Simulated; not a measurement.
# K2MnF4: parallel and opposed starts, part 2 of 2

A self-consistent run ends on one state, which hangs on the start. Several orders of K2MnF4 are therefore started and their energies compared.

Plane-wave spin-polarised DFT; first run at PBEsol with U = 4 eV on Mn d; each input names its own settings.

So far, largest site moment (μB): step 2 (start 1: ferro +) 4.18; step 3 (start 2: antiferro q=(0,0,1/2) +−) 4.16.

## 4. Order 3, typed as antiferro q=(0,1/2,0) +−

Level of this step: PBEsol with U = 4 eV on Mn d; plane-wave spin-polarised DFT, collinear, default PAW files, self-consistent single point.

The density is converged from the given moments; the state reached depends on that start.

The shells start from the occupation matrices of the lowest run so far, in the hope that the orders share one orbital state.

The cell is doubled to 14 atoms to hold this order.

This run holds the same structure in another cell (b 7.227 → 14.453 Å, c 14.453 → 7.227 Å).

File input.yaml:

```yaml
crystal:
  lattice:
    - [-2.0772624907, 2.0772624907, 6.6026141414]
    - [4.1545249814, -4.1545249814, 13.2052282828]
    - [2.0772624907, 2.0772624907, -6.6026141414]
  atoms:
    - { symbol: K, position: [0.35459956, 0.17729978, 0.0] }
    - { symbol: K, position: [0.35459956, 0.67729978, 0.0] }
    - { symbol: K, position: [0.64540044, 0.32270022, 0.0] }
    - { symbol: K, position: [0.64540044, 0.82270022, 0.0] }
    - { symbol: Mn, position: [0.0, 0.0, 0.0], spin: 4.5 }
    - { symbol: Mn, position: [0.0, 0.5, 0.0], spin: -4.5 }
    - { symbol: F, position: [0.15976346, 0.07988173, 0.0] }
    - { symbol: F, position: [0.15976346, 0.57988173, 0.0] }
    - { symbol: F, position: [0.84023654, 0.42011827, 0.0] }
    - { symbol: F, position: [0.84023654, 0.92011827, 0.0] }
    - { symbol: F, position: [0.5, 0.0, 0.5] }
    - { symbol: F, position: [0.5, 0.5, 0.5] }
    - { symbol: F, position: [0.0, 0.25, 0.5] }
    - { symbol: F, position: [0.0, 0.75, 0.5] }
magnetization:
  spin_polarized: true
kpoints:
  mp_grid: { grid: [10, 5, 10] }
hamiltonian:
  xc: pbesol
  hubbard:
    occupation_matrices:
      a2_more:
        matrix:
          - [0.9958, 0.0, 0.0, 0.0, 0.0]
          - [0.0, 0.998, 0.0, 0.0, 0.0]
          - [0.0, 0.0, 0.998, 0.0, 0.0]
          - [0.0, 0.0, 0.0, 0.9941, 0.0]
          - [0.0, 0.0, 0.0, 0.0, 0.998]
      a2_less:
        matrix:
          - [0.0889, 0.0, 0.0, 0.0, 0.0]
          - [0.0, 0.0301, 0.0, 0.0, 0.0]
          - [0.0, 0.0, 0.0301, 0.0, 0.0]
          - [0.0, 0.0, 0.0, 0.0882, 0.0]
          - [0.0, 0.0, 0.0, 0.0, 0.0295]
    sites:
      - { site: 4, l: d, u_eff: 4.0, starting_ns: [{ spin: up, occupation_matrix: a2_more }, { spin: down, occupation_matrix: a2_less }] }
      - { site: 5, l: d, u_eff: 4.0, starting_ns: [{ spin: up, occupation_matrix: a2_less }, { spin: down, occupation_matrix: a2_more }] }
    projectors: ortho-atomic
scf:
  occupations: { method: fermi_dirac, width: 0.02 }
  lower_state_search: "off"
checkpoint:
  write: ground.run
  compress: false
  write_wavefunctions: false
  write_every: 100000
```

Command:

```bash
$ dft run input.yaml --threads 8 --pin off --max-ram 15360MiB --backend cpu --events-out ev --progress --plain --runs-dir out
```

Numbers of over 12 decimals in the logs are rounded to 6 here.

Log:

```text
[...]
Crystal: 14 atoms, lattice volume = 227.923 Å³
Basis set: ecut = 420 eV, 4419 PW (Γ), FFT grids on a1+a3, a2+2a3, a3
Bands: 80, of which v1, the nominal top of the filled ones, is band 61 counted from 1 (60 counted from 0)
Symmetry: 4 space group operations
[...]
k-points: 141 of 500
[...]
Starting moments: Σ|m| = 9 μB on 2 of 14 sites
[...]
Free energy (F): -20217.583884 eV
[...]
Internal energy: -20217.583884 eV  (E = F + TS)
E sigma→0 (E₀):  -20217.583884 eV
Fermi energy:    6.563556 eV
[...]
--- Specified on-site occupations, and those of the state reported ---
  electrons in the specified blocks: 10.5014 specified, 10.4961 found
[...]
Occupation matrices written to <dir>
[key lines of the parts left out:]
SCF converged after 13 iterations
Magnetization: 0.0000 μB (61.0000 up, 61.0000 down)
```

It took 31 s on 8 threads of Arm Neoverse V2, shared host; peak memory 3.7 GiB; 4 min of CPU time.

Site moment by atom:

| atom | site moment (μB) |
| --- | --- |
| K1 | 0.00 |
| K2 | 0.00 |
| K3 | 0.00 |
| K4 | 0.00 |
| Mn5 | 4.17 |
| Mn6 | -4.17 |
| F7 | 0.03 |
| F8 | -0.03 |
| F9 | -0.03 |
| F10 | 0.03 |
| F11 | 0.05 |
| F12 | -0.05 |
| F13 | 0.00 |
| F14 | 0.00 |

The run ends antiferromagnetic, with moments up to 4.17 μB, 1.66 meV an atom below the first run in free energy.

## 5. Start 4: ferro +

The density is converged from the given moments; the state reached depends on that start.

An open shell under U can end in several orbital states, so this order is run again from the occupation matrices of the lowest run so far.

File input.yaml:

```yaml
crystal:
  lattice:
    - [-2.0772624907, 2.0772624907, 6.6026141414]
    - [2.0772624907, -2.0772624907, 6.6026141414]
    - [2.0772624907, 2.0772624907, -6.6026141414]
  atoms:
    - { symbol: K, position: [0.35459956, 0.35459956, 0.0] }
    - { symbol: K, position: [0.64540044, 0.64540044, 0.0] }
    - { symbol: Mn, position: [0.0, 0.0, 0.0], spin: 4.5 }
    - { symbol: F, position: [0.15976346, 0.15976346, 0.0] }
    - { symbol: F, position: [0.84023654, 0.84023654, 0.0] }
    - { symbol: F, position: [0.5, 0.0, 0.5] }
    - { symbol: F, position: [0.0, 0.5, 0.5] }
magnetization:
  spin_polarized: true
kpoints:
  mp_grid: { grid: [10, 10, 10] }
hamiltonian:
  xc: pbesol
  hubbard:
    occupation_matrices:
      a2_more:
        matrix:
          - [0.9958, 0.0, 0.0, 0.0, 0.0]
          - [0.0, 0.998, 0.0, 0.0, 0.0]
          - [0.0, 0.0, 0.998, 0.0, 0.0]
          - [0.0, 0.0, 0.0, 0.9941, 0.0]
          - [0.0, 0.0, 0.0, 0.0, 0.998]
      a2_less:
        matrix:
          - [0.0889, 0.0, 0.0, 0.0, 0.0]
          - [0.0, 0.0301, 0.0, 0.0, 0.0]
          - [0.0, 0.0, 0.0301, 0.0, 0.0]
          - [0.0, 0.0, 0.0, 0.0882, 0.0]
          - [0.0, 0.0, 0.0, 0.0, 0.0295]
    sites:
      - { site: 2, l: d, u_eff: 4.0, starting_ns: [{ spin: up, occupation_matrix: a2_more }, { spin: down, occupation_matrix: a2_less }] }
    projectors: ortho-atomic
scf:
  occupations: { method: fermi_dirac, width: 0.02 }
  lower_state_search: "off"
checkpoint:
  write: ground.run
  compress: false
  write_wavefunctions: false
  write_every: 100000
```

Log:

```text
[...]
Crystal: 7 atoms, lattice volume = 113.962 Å³
Basis set: ecut = 420 eV, 2195 PW (Γ), FFT grids on a1+a3, a2+a3, a3
Bands: 40, of which v1, the nominal top of the filled ones, is band 31 counted from 1 (30 counted from 0)
Symmetry: 16 space group operations
[...]
k-points: 102 of 1000
[...]
Starting moments: Σ|m| = 4.5 μB on 1 of 7 sites
[...]
Free energy (F): -10108.780357 eV
[...]
Internal energy: -10108.780357 eV  (E = F + TS)
E sigma→0 (E₀):  -10108.780357 eV
Fermi energy:    6.679327 eV
[...]
--- Specified on-site occupations, and those of the state reported ---
  electrons in the specified blocks: 5.2507 specified, 5.2433 found
[...]
Occupation matrices written to <dir>
[key lines of the parts left out:]
SCF converged after 17 iterations
Magnetization: 5.0000 μB (33.0000 up, 28.0000 down)
```

Wall time 14 s (8 threads); peak memory 1.1 GiB; 1.7 min of CPU time.

The run ends ferromagnetic, with moments up to 4.18 μB.

It ends on the same state as the earlier run of this order.

## 6. Ranking

Lowest of the starts tried; no proof of the ground state. Ranking, by row:

| typed order | final state | order kept | energy over the lowest (meV an atom) | energy (meV a magnetic atom) | largest moment (μB) | net moment (μB a cell) | atoms |
| --- | --- | --- | --- | --- | --- | --- | --- |
| antiferro q=(0,0,1/2) +- | antiferromagnetic | yes | 0 | 0 | 4.164 | 0 | 14 |
| antiferro q=(0,1/2,0) +- | antiferromagnetic | yes | 1.531 | 10.71 | 4.171 | 0 | 14 |
| ferro + | ferromagnetic | yes | 3.186 | 22.3 | 4.18 | 5 | 7 |

## 7. Against a Heisenberg model

Couplings from a run on the lowest state (constrained moments), the nearest shells, then any above a tenth of the largest J:

| pair | distance (Å) | mean J (meV) | range within the shell (meV) |
| --- | --- | --- | --- |
| Mn–Mn | 4.15 | -2.96 | 0 |
| Mn–Mn | 5.88 | -0.0257 | 0 |
| Mn–Mn | 7.23 | 9.6e-4 | 0 |
| Mn–Mn | 8.31 | 0.0120 | 0 |
| Mn–Mn | 9.29 | 1.9e-4 | 0 |
| Mn–Mn | 9.31 | -4.5e-5 | 0 |

With E = −Σ J e·e over ordered pairs, summed pair by pair out to 11.01 Å, the orders cost (meV a magnetic atom):

| typed order | self-consistent | from the couplings |
| --- | --- | --- |
| antiferro q=(0,0,1/2) +- | 0.0 | 0.0 |
| antiferro q=(0,1/2,0) +- | 10.7 | 11.6 |
| ferro + | 22.3 | 23.7 |

## 8. Outcome

| Item | Value |
| --- | --- |
| lowest state found | antiferromagnetic (typed antiferro q=(0,0,1/2) +−) |
| largest site moment in that state | 4.16 μB |
| net moment a cell in that state | 0 μB |
| next state | antiferromagnetic, 10.7 meV a magnetic atom higher |

What this shows: Of the runs that finished, the antiferromagnetic state from the start «antiferro q=(0,0,1/2) +−» lies lowest, with moments up to 4.16 μB, 11 meV a magnetic atom below the next, another antiferromagnetic state. The moments on Mn change by no more than 1 % between the orders, so they keep their size. The couplings rank the orders as the self-consistent runs do; the largest miss is 1.37 meV, on an order at 22.3 meV.

**Limits.** Only 3 distinct collinear end states were compared; further patterns, canted and longer-period orders are not in the ranking. The cell is a computed entry of a database, at its computed volume; whether it is the phase that this substance takes at low temperature was not checked, so the results belong to this structure alone. The program's own search for lower states was off in the run that this rests on.

[Logs and program files are shortened in this print: banners, set-up blocks, solver, clock and traceback lines can be left out without a mark of their own.]

[Logs are printed without paths, hosts, clocks, repeated set-up lines and the standing remarks that a program may print on its own settings, such as how far it seeks lower states.]

[Hosts, paths, dates, database ids (printed as entryN), source tags and the programs' standing remarks are cut or masked in the printed files.]

[Where a cell is said to come from a database of computed structures, the database is the Materials Project.]
